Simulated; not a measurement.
# Polarisability and absorbance of two-dimensional CaH2S2 (model structure), part 2 of 2

Wanted: the polarisability per area and the absorbance of a CaH2S2 (model structure) sheet. The cell was made here by substitution or stacking, whether or not such a phase is known.

DFT, PBE, plane-wave PAW, default files, scalar-relativistic, independent-particle optical response without local fields.

So far: Starting point; Relaxation.

### Step 3. Ground state and bands

First the ground state: is it a metal or has it a gap?

This step: DFT, PBE, plane-wave PAW, default files, scalar-relativistic, ground state.

The cell differs from the one that the last finished run ended in (c 33.654 → 20.320 Å).

input.yaml reads:

```yaml
crystal:
  lattice:
    - [4.4185257886, -0.0148848016, 0.0]
    - [2.2470595394, 3.8045124692, 0.0]
    - [0.0, 0.0, 20.32]
  atoms:
    - { symbol: Ca, position: [0.2951739855, 0.3662493745, 0.5] }
    - { symbol: S, position: [-0.0370401479, 0.0340846297, 0.5645893354] }
    - { symbol: S, position: [0.6273387303, 0.6984635079, 0.4354106646] }
    - { symbol: H, position: [0.9612547189, 0.0327527468, 0.6309929838] }
    - { symbol: H, position: [0.6286706132, 0.7001686411, 0.3690070162] }
kpoints:
  mp_grid: { grid: [7, 7, 1] }
  band_path:
    path:
      - [0.0, 0.0, 0.0]
      - [0.33208298, -0.33208298, 0.0]
      - [0.66791702, 0.33208298, 0.0]
      - [0.5, 0.5, 0.0]
      - [0.0, 0.0, 0.0]
    npoints: 15
scf:
  occupations: { method: fermi_dirac, width: 0.05 }
  n_extra_bands: 9
hamiltonian:
  xc: pbe
  pseudopotentials: { kind: paw }
output:
  forces: true
  stress: true
  populations: true
  write_bands: true
  write_density: true
  write_potential: true
  elf: true
  volumetric_format: npy
```

On the command line:

```
$ dft run input.yaml --threads 4 --pin off --max-ram 8192MiB --backend cpu --events-out ev --progress --plain --runs-dir out
```

Numbers of over 12 decimals in the logs are rounded to 6 here.

The log of the run:

```text
[...]
Crystal: 5 atoms, lattice volume = 342.266 Å³
Basis set: ecut = 420 eV, 6729 PW (Γ), exchange–correlation on 60×60×288 points (8 copies of the dense FFT grid, shifted against one another)
Bands: 21, of which v1, the nominal top of the filled ones, is band 12 counted from 1 (11 counted from 0)
Symmetry: 2 space group operations
[...]
k-points: 16 of 49 (time reversal used)
[...]
SCF iter   1: F=—  HF=-3657.255467 eV  |F-HF|=—  |Δ(HF+E_count)|=         —  Δρ=1.59e-3  dr2=2.72e-2  ethr=1.77e-3  ⟨swp⟩=10.5  Hψ=2732  notcnv=0  defer=3
[...]
SCF iter   8: F=-3657.255434 eV  HF=-3657.255434 eV  |F-HF|=6.33e-10  |Δ(HF+E_count)|=   3.36e-8  Δρ=3.23e-7  dr2=4.46e-10  ethr=1.45e-10  ⟨swp⟩=11.1  Hψ=2253  notcnv=0
SCF 1 converged in 8 iterations: F = -3657.255434 eV  dr2 = 4.46e-10
[...]
NSCF: frozen V_eff on 61 k-points
WARN: The output density's exchange-correlation potential varies sharply where the density is thin. Do not read a vacuum level from v_tot or v_xc, or from such a field of the output density. On a cell that repeats whose density bears no net charge and no dipole along the vacuum's axis use v_es (v_loc + v_h of the components); under efield.dipole_correction with no amplitude use v_es + v_field, which holds any externa [...]
SCF converged after 8 iterations
an eigenvalue changed by more than its tolerance at an iteration that met the thresholds in force, so the SCF went on 1 time: the last check found none over its tolerance
Free energy (F): -3657.255434 eV
[...]
Internal energy: -3657.255434 eV  (E = F + TS)
E sigma→0 (E₀):  -3657.255434 eV
Fermi energy:    -1.146553 eV
[...]
--- Forces (eV/Å), atoms counted from 1 ---
  atom   1  Ca    -0.00011637     0.00020469     0.00000000
  atom   2  S     -0.00112838    -0.00052953     0.00103371
  atom   3  S      0.00103214     0.00069880    -0.00103371
  atom   4  H     -0.00013162    -0.00032212    -0.00135561
  atom   5  H      0.00034412    -0.00005164     0.00135561
  max |Σ_I F_I| component: 1.97e-7 eV/Å
--- Stress (GPa, compression-positive) ---
        0.000583      -0.011850      -0.001917
       -0.011850       0.014689      -0.001090
       -0.001917      -0.001090      -0.002076
  P = ⅓ Tr σ = 0.0044 GPa (0.044 kbar)
--- Band table (eV; the first three rows and the last of 16) ---
  k-point 0: bands = [... 8 lower, -4.1174, -4.1038, -3.0896, -3.0607, 0.7734, 1.3753, 1.4010, 1.6909, ... 5 higher]
  k-point 1: bands = [... 8 lower, -4.1112, -4.0843, -3.4412, -3.1842, 1.0292, 1.3459, 1.5182, 1.6630, ... 5 higher]
  k-point 2: bands = [... 8 lower, -4.3086, -4.0056, -3.9632, -3.4106, 1.0561, 1.5235, 1.8968, 2.1649, ... 5 higher]
  k-point 15: bands = [... 8 lower, -4.7871, -4.1262, -4.0153, -3.6187, 1.0766, 2.0015, 2.2486, 2.9664, ... 5 higher]
--- Löwdin populations: 5 sites ---
  site symbol       q [e]
     0     Ca      8.4086
     1      S      6.7674
     2      S      6.7674
     3      H      0.8462
     4      H      0.8462
  spilling = 0.015175 (of n_electrons = 24.000000)
```

The job ended after 5.9 s (4 threads of Intel Xeon Platinum 8375C at 2.90GHz (Ice Lake), shared host; peak memory 0.73 GiB).

Numbers from this step:

* free energy: -3657.2554 eV
* Fermi energy: -1.147 eV
* gap by band count: 3.834 eV
* electrons: 24
* symmetry operations: 2
* gap on the k-mesh: 3.834 eV
* gap on the path: 3.834 eV
* least direct gap on the path: 3.834 eV

There is a gap, 3.83 eV on the path, so no carriers' term is needed.

Electronic bands along the path, in eV, zero at the Fermi level; v1 is the highest filled band, c1 the lowest empty one:

```
          point     v4     v3     v2     v1    c1    c2    c3    c4
              Γ  -2.97  -2.96  -1.94  -1.91  1.92  2.52  2.55  2.84
0.53 of the way  -3.10  -3.00  -2.87  -2.31  2.49  2.57  3.06  3.30
              X  -3.61  -3.09  -3.08  -2.48  2.85  2.89  3.08  4.52
0.47 of the way  -3.65  -2.93  -2.73  -2.52  1.97  3.31  3.48  3.95
             A1  -3.61  -3.09  -3.08  -2.48  2.85  2.89  3.08  4.52
0.47 of the way  -3.63  -3.00  -2.94  -2.47  2.35  3.10  3.34  4.21
              Y  -3.67  -2.92  -2.70  -2.49  1.97  3.28  3.46  3.96
0.53 of the way  -3.05  -2.88  -2.69  -2.15  2.31  2.47  2.86  3.12
              Γ  -2.97  -2.96  -1.94  -1.91  1.92  2.52  2.55  2.84
```

Electrostatic potential energy in the ca plane at fractional y = 0.033, with atoms of S and H within 0.2 Å of it. With pseudopotentials it is smooth inside the atoms' cores, unlike the true potential.

Ten even steps from '0' (-25 eV) to '9' (3 eV), each cell a mean:
```
99999999999999999999999999997100000058999999
99999999999999999999999999998400036589999999
99999999999999999999999999998753578999999999
99999999999999999999999999988888999999999999
99999999999999999999999999888899999999999999
99999999999999999999999988877889999999999999
99999999999999999999999988877889999999999999
99999999999999999999999998888899999999999999
99999999999999999999999999888899999999999999
99999999999999999999999999998876789999999999
99999999999999999999999999998510157889999999
99999999999999999999999999997200012168999999
```
Atoms in or near the plane, at fractional coordinates: S at (0.56, 0.96), H at (0.63, 0.96).

ELF in the ca plane at fractional y = 0.033, with atoms of S and H within 0.2 Å of it. It is the smooth field of the valence electrons, not physical close to the nuclei.

Values, 7 rows by 16 columns, each cell a mean:
```
0.00 0.00 0.00 0.00 0.00 0.00 0.00 0.00 0.02 0.04 0.61 0.40 0.91 0.91 0.22 0.00
0.00 0.00 0.00 0.00 0.00 0.00 0.00 0.04 0.18 0.11 0.54 0.85 0.63 0.51 0.07 0.00
0.00 0.00 0.00 0.00 0.00 0.00 0.03 0.15 0.56 0.33 0.15 0.56 0.24 0.06 0.01 0.00
0.00 0.00 0.00 0.00 0.00 0.00 0.07 0.25 0.71 0.41 0.03 0.05 0.02 0.00 0.00 0.00
0.00 0.00 0.00 0.00 0.00 0.00 0.04 0.18 0.63 0.37 0.09 0.42 0.17 0.03 0.00 0.00
0.00 0.00 0.00 0.00 0.00 0.00 0.01 0.06 0.29 0.16 0.46 0.85 0.53 0.35 0.04 0.00
0.00 0.00 0.00 0.00 0.00 0.00 0.00 0.01 0.03 0.04 0.62 0.54 0.88 0.87 0.19 0.00
```
Atoms in or near the plane, at fractional coordinates: S at (0.56, 0.96), H at (0.63, 0.96).

### Step 4. Spectrum

With the density converged, the vertical transitions are summed over the zone.

This step: DFT, PBE, plane-wave PAW, default files, scalar-relativistic, independent-particle optical response without local fields.

input.yaml, the sections that differ from step 3:

```yaml
kpoints:
  mp_grid: { grid: [7, 7, 1] }
scf:
  occupations: { method: fixed }
output:
  optics:
    e_range: [0, 15]
    de: 0.05
    sigma: 0.1
    nscf_kmesh: { grid: [10, 10, 1] }
    bands: { spectra_wanted_up_to: 15 }
# crystal, hamiltonian: as in step 3
```

The log of the run:

```text
[...]
Crystal: 5 atoms, lattice volume = 342.266 Å³
Basis set: ecut = 420 eV, 6729 PW (Γ)
Bands: 17, of which v1, the nominal top of the filled ones, is band 12 counted from 1 (11 counted from 0)
Symmetry: 2 space group operations
[...]
k-points: 16 of 49 (time reversal used)
[...]
SCF iter   1: F=—  HF=-3657.257234 eV  |F-HF|=—  |Δ(HF+E_count)|=         —  Δρ=1.57e-3  dr2=2.27e-2  ethr=1.77e-3  ⟨swp⟩=6.5  Hψ=1430  notcnv=0  defer=42
[...]
SCF iter   9: F=-3657.255510 eV  HF=-3657.255510 eV  |F-HF|=4.55e-12  |Δ(HF+E_count)|=  1.46e-11  Δρ=2.25e-8  dr2=2.16e-12  ethr=1.00e-12  ⟨swp⟩=17.6  Hψ=2169  notcnv=0
SCF 1 converged in 9 iterations: F = -3657.255510 eV  dr2 = 2.16e-12
[...]
output.optics: what the bands over the 76 summed would add to eps1, eps2 and the energy-loss function is held between a lower and an upper bound (6 Lanczos steps). eps1, eps2 and their loss function (loss_summed_bands) are given on every row as the summed bands alone make them. Along an axis, on a row where the two bounds hold the loss function to about 1 % of the greater of itself and 0.5 % of |1/eps|, its cell (loss_completed) is given, with the completed eps1 and eps2 that it is formed of (a cell that is left empty reads nan in the table and null in the record). The two bounds hold it so along every axis on all 301 rows up to 15.000 eV. [rest of the remark cut]
SCF converged after 9 iterations
Free energy (F): -3657.255510 eV
[...]
Internal energy: -3657.255510 eV  (E = F + TS)
E sigma→0 (E₀):  -3657.255510 eV
Fermi energy:    -3.060721 eV
[...]
--- Band table (eV; the first three rows and the last of 16) ---
  k-point 0: bands = [... 8 lower, -4.1174, -4.1038, -3.0896, -3.0607, 0.7737, 1.3753, 1.4017, 1.6910, ... 1 higher]
  k-point 1: bands = [... 8 lower, -4.1112, -4.0843, -3.4412, -3.1842, 1.0295, 1.3461, 1.5186, 1.6630, ... 1 higher]
  k-point 2: bands = [... 8 lower, -4.3086, -4.0056, -3.9632, -3.4106, 1.0562, 1.5237, 1.8972, 2.1648, ... 1 higher]
  k-point 15: bands = [... 8 lower, -4.7871, -4.1262, -4.0153, -3.6186, 1.0766, 2.0016, 2.2486, 2.9666, ... 1 higher]
```

Run time: 29 s. Hardware: 4 threads; peak memory 1.6 GiB; 1.9 min of CPU time.

Read-outs, printed or worked out from the files:

| Item | Value |
| --- | --- |
| static polarisability along x | 1.292 Å |
| onset (0.5 % absorbance, or the direct gap if higher) | 3.854 eV |
| strongest absorbance peak | 7.011 eV |
| peak absorbance | 12.64 % |
| least direct gap on the mesh | 3.834 eV |
| bands summed | 76 |
| spectra valid up to | 18.67 eV |
| program's estimate of the k-sum error in Im epsilon | 0.11 % |
| electrons in the f-sum | 18.25 |

The absorbance of the free sheet has structure finer than the step of the table below, so its rows give means over 0.5 eV, whole bins alone (the curve runs from 0 to 15 eV). Peaks (eV: height): E ∥ x 5.75: 9.81, 7.00: 12.6, 7.55: 10.7, 8.30: 8.45, 9.45: 9.02, 10.25: 8.33, 13.20: 8.10; E ∥ y 5.70: 9.78, 7.00: 12.7, 7.55: 10.8, 8.30: 8.77, 9.45: 9.07, 10.25: 8.38, 13.20: 8.13.

Table of absorbance of the free sheet by photon energy; means over each step:

```
photon energy (eV)  E ∥ x (%)  E ∥ y (%)
               3.0          0          0
               3.5    0.00533    0.00788
               4.0      0.676      0.681
               4.5       4.07       4.10
               5.0       6.28       6.26
               5.5       6.99       7.05
               6.0       5.99       5.84
               6.5       7.16       7.01
               7.0       10.5       10.6
               7.5       8.85       8.88
               8.0       7.83       8.01
               8.5       6.25       6.17
               9.0       5.96       5.99
               9.5       8.30       8.28
              10.0       6.47       6.42
              10.5       6.41       6.42
              11.0       5.87       5.89
              11.5       5.03       5.07
              12.0       5.40       5.43
              12.5       5.77       5.65
              13.0       7.20       7.14
              13.5       6.48       6.51
              14.0       5.45       5.45
              14.5       4.11       4.12
```

The Im polarisability per area has structure finer than the step of the table below, so its rows give means over 0.5 eV, whole bins alone (the curve runs from 0 to 15 eV). Peaks (eV: height): E ∥ x 4.55: 2.34, 5.75: 2.98, 7.00: 3.26, 7.55: 2.51, 9.45: 1.65, 10.25: 1.39, 13.20: 1.05; E ∥ y 4.55: 2.28, 5.70: 3.00, 7.00: 3.29, 7.55: 2.53, 9.45: 1.66, 10.25: 1.40, 13.20: 1.06.

Table of Im polarisability per area by photon energy; means over each step:

```csv
photon energy (eV),E ∥ x (Å),E ∥ y (Å)
3.0,0,0
3.5,0.00225,0.00332
4.0,0.266,0.268
4.5,1.48,1.49
5.0,2.11,2.10
5.5,2.15,2.17
6.0,1.69,1.64
6.5,1.87,1.83
7.0,2.66,2.67
7.5,2.04,2.05
8.0,1.67,1.71
8.5,1.25,1.23
9.0,1.11,1.12
9.5,1.50,1.50
10.0,1.09,1.08
10.5,1.03,1.03
11.0,0.891,0.894
11.5,0.725,0.731
12.0,0.749,0.755
12.5,0.770,0.753
13.0,0.939,0.931
13.5,0.809,0.814
14.0,0.648,0.648
14.5,0.466,0.467
```

The Re polarisability per area by photon energy:

```csv
photon energy (eV),E ∥ x (Å),E ∥ y (Å)
0.0,1.29,1.29
0.5,1.30,1.30
1.0,1.32,1.32
1.5,1.36,1.36
2.0,1.43,1.42
2.5,1.52,1.52
3.0,1.67,1.67
3.5,1.94,1.94
4.0,2.36,2.34
4.5,3.42,3.30
5.0,1.79,1.79
5.5,1.48,1.49
6.0,0.469,0.514
6.5,1.56,1.58
7.0,0.460,0.409
7.5,0.399,0.406
8.0,-0.230,-0.205
8.5,-0.817,-0.860
9.0,0.504,0.496
9.5,-0.367,-0.389
10.0,-0.353,-0.364
10.5,-0.472,-0.493
11.0,-0.260,-0.257
11.5,-0.454,-0.456
12.0,-0.437,-0.432
12.5,-0.0764,-0.110
13.0,-0.241,-0.237
13.5,-0.685,-0.690
14.0,-0.621,-0.614
14.5,-0.572,-0.567
15.0,-0.550,-0.558
```

### Step 5. Static response with local fields

A static field by perturbation theory: the induced potential is included, and the Born charges come with it.

This step: DFT, PBE, plane-wave PAW, default files, scalar-relativistic, static field response by perturbation theory with local fields.

Edit input.yaml of step 4 so:

```diff
@@ -11,2 +11,3 @@
     - { symbol: H, position: [0.6286706132, 0.7001686411, 0.3690070162] }
+  periodic: [true, true, false]
 kpoints:
@@ -18,8 +19,2 @@
   pseudopotentials: { kind: paw }
-output:
-  optics:
-    e_range: [0, 15]
-    de: 0.05
-    sigma: 0.1
-    nscf_kmesh: { grid: [10, 10, 1] }
-    bands: { spectra_wanted_up_to: 15 }
+dielectric: {}
```

The log of the run:

```text
[...]
Warning: crystal.symmetry: narrowed to the stabiliser of the run's FFT grids — unitary ops 2 → 1. A dielectric: run reduces its k-points by its symmetry operations and, unless it solves one direction alone, fills in the field directions that it does not solve by them, which is exact only for operations that map its FFT grids onto themselves: under any other, a row that it fills in would bear another direction's share of the grids' error, or an atom's Born charges a like atom's. Excluded: 1 operation. The run can therefore solve more perturbations, solve them on more k-points, or both, and cost more. [rest of the remark cut]
[...]
Crystal: 5 atoms, lattice volume = 580.220 Å³
Basis set: ecut = 420 eV, 11413 PW (Γ), exchange–correlation on 60×60×480 points (8 copies of the dense FFT grid, shifted against one another)
Bands: 17, of which v1, the nominal top of the filled ones, is band 12 counted from 1 (11 counted from 0)
Symmetry: 2 space group operations
k-points: 25 of 49 (irreducible under 1 space group operation, time reversal used)
[...]
SCF iter   1: F=—  HF=-3657.256813 eV  |F-HF|=—  |Δ(HF+E_count)|=         —  Δρ=1.21e-3  dr2=2.25e-2  ethr=1.77e-3  ⟨swp⟩=8.4  Hψ=2550  notcnv=0  defer=74
[...]
SCF iter   9: F=-3657.255436 eV  HF=-3657.255436 eV  |F-HF|=4.59e-11  |Δ(HF+E_count)|=  2.93e-10  Δρ=4.23e-8  dr2=1.33e-11  ethr=1.00e-12  ⟨swp⟩=31.6  Hψ=4275  notcnv=0
SCF 1 converged in 9 iterations: F = -3657.255436 eV  dr2 = 1.33e-11
[...]
DFPT response loops at Γ: preconditioner auto → none (the input reference at scf.mixing.eps_inf says where Resta's filter doesn't serve); β = 0.50; Broyden in place of MSR1
SCF converged after 9 iterations
Free energy (F): -3657.255436 eV
[...]
Internal energy: -3657.255436 eV  (E = F + TS)
E sigma→0 (E₀):  -3657.255436 eV
Fermi energy:    -5.176116 eV
[...]
--- Band table (eV; the first three rows and the last of 25) ---
  k-point 0: bands = [... 8 lower, -6.2328, -6.2192, -5.2050, -5.1761, -1.3408 (-1.3408°), -0.7401 (-0.7401°), -0.7238 (-0.7238°), -0.4253, ... 1 higher]
  k-point 1: bands = [... 8 lower, -6.2266, -6.1997, -5.5566, -5.2995, -1.0848 (-1.0848°), -0.7707 (-0.7707°), -0.6014 (-0.6014°), -0.4525, ... 1 higher]
  k-point 2: bands = [... 8 lower, -6.4240, -6.1210, -6.0786, -5.5260, -1.0593 (-1.0593°), -0.5914 (-0.5913°), -0.2203 (-0.2203°), 0.0502, ... 1 higher]
  k-point 24: bands = [... 8 lower, -6.8839, -6.2533, -6.1458, -5.7534, -1.0513, -0.0933, 0.1509, 0.8406, ... 1 higher]
  ° read free of the cell's end (the report's vacuum.weakly_bound_levels)
--- Dielectric response (ions clamped): 3 representative field directions + reference, on 25 of 49 k-points (Σ response iterations 27) ---
  ε∞ (high-frequency dielectric tensor):
        1.416894     0.000039    -0.000088
        0.000039     1.416847    -0.000050
       -0.000088    -0.000050     1.125303
  α∞ (the layer's polarisability for a field applied outside it; Å, Gaussian; ε∞ is over the cell's 34.447 Å):
        1.142796     0.000108    -0.000240
        0.000108     1.142667    -0.000137
       -0.000240    -0.000137     0.343483
  Born effective charges Z* (e; rows j = field, columns β = displacement):
    site 0:
         2.46200    0.00762    0.00258
         0.00762    2.45293    0.00147
         0.00078    0.00045    0.53020
    site 1:
        -1.22486   -0.00360   -0.00389
        -0.00360   -1.22060   -0.00207
        -0.00167   -0.00085   -0.26576
    site 2:
        -1.22488   -0.00359   -0.00377
        -0.00359   -1.22059   -0.00228
        -0.00158   -0.00100   -0.26576
    site 3:
        -0.00612   -0.00022    0.00259
        -0.00022   -0.00587    0.00135
         0.00127    0.00064    0.00066
    site 4:
        -0.00613   -0.00021    0.00249
        -0.00021   -0.00587    0.00154
         0.00120    0.00077    0.00066
  Z* charge neutrality: 2.847e-5 e pre-enforcement
  k-mesh period / interband length: 30.8 Å / 1.49 Å = 20.60 at k = (0.0000, 0.0000, 0.0000), direct gap 3.835 eV — 14 or more, which is no proof of convergence; an axis of the mesh has one division: compare the results on two meshes, or along an axis of vacuum in a longer cell
```

The job ended after 35 s (4 threads; peak memory 1.5 GiB; 2.2 min of CPU time).

This step gave:

```
static polarisability along x : 1.143 Å
```

Polarisability per area with local fields (Å):

```
1.14 0.00 0.00
0.00 1.14 0.00
0.00 0.00 0.34
```

Diagonal elements. Born, by row:

```
atom  Z*xx (e)  Z*yy (e)  Z*zz (e)
 Ca1     2.462     2.453      0.53
  S2    -1.225    -1.221    -0.266
  S3    -1.225    -1.221    -0.266
  H4    -0.006    -0.006     0.001
  H5    -0.006    -0.006     0.001
```

The principal values of the polarisability per area with local fields are 0.34, 1.14 and 1.14 Å.

### Step 6. Summary of results

| Quantity | Value |
| --- | --- |
| gap on the path | 3.83 eV |
| least direct gap on the path | 3.83 eV |
| static polarisability along x | 1.29 Å |
| onset (0.5 % absorbance, or the direct gap if higher) | 3.85 eV |
| strongest absorbance peak | 7.01 eV |
| peak absorbance | 12.6 % |
| static polarisability along x (static response with local fields) | 1.14 Å |

In words: At this level (PBE, independent particles) the CaH2S2 sheet has a static in-plane polarisability of 1.29 Å (1.14 Å with local fields) and absorbs 0.0 % of green light at normal incidence (E ∥ x). The gap on the path is direct, 3.83 eV. In the base run the highest peak of the absorbance is 12.6 % of normally incident light, at 7.01 eV (E ∥ x, up to 15 eV). With local fields and the functional's kernel the static response is 1.14 against 1.29 for independent particles (-12 %). In the base spectrum excitons and phonon-assisted transitions are missing, and so are local fields; PBE gaps are as a rule too small, which pulls the onset down and the polarisability up. In the base run ε includes the program's bounded estimate of what the bands above those summed add. In the base run the cell is 20.3 Å high, and the in-plane polarisability is (ε − 1) times that height over 4π; a run in another cell uses its own height.

[Logs are printed without paths, hosts, clocks, repeated set-up lines and the standing remarks that a program may print on its own settings, such as how far it seeks lower states.]

[Hosts, paths, dates, database ids (printed as entryN), source tags and the programs' standing remarks are cut or masked in the printed files.]
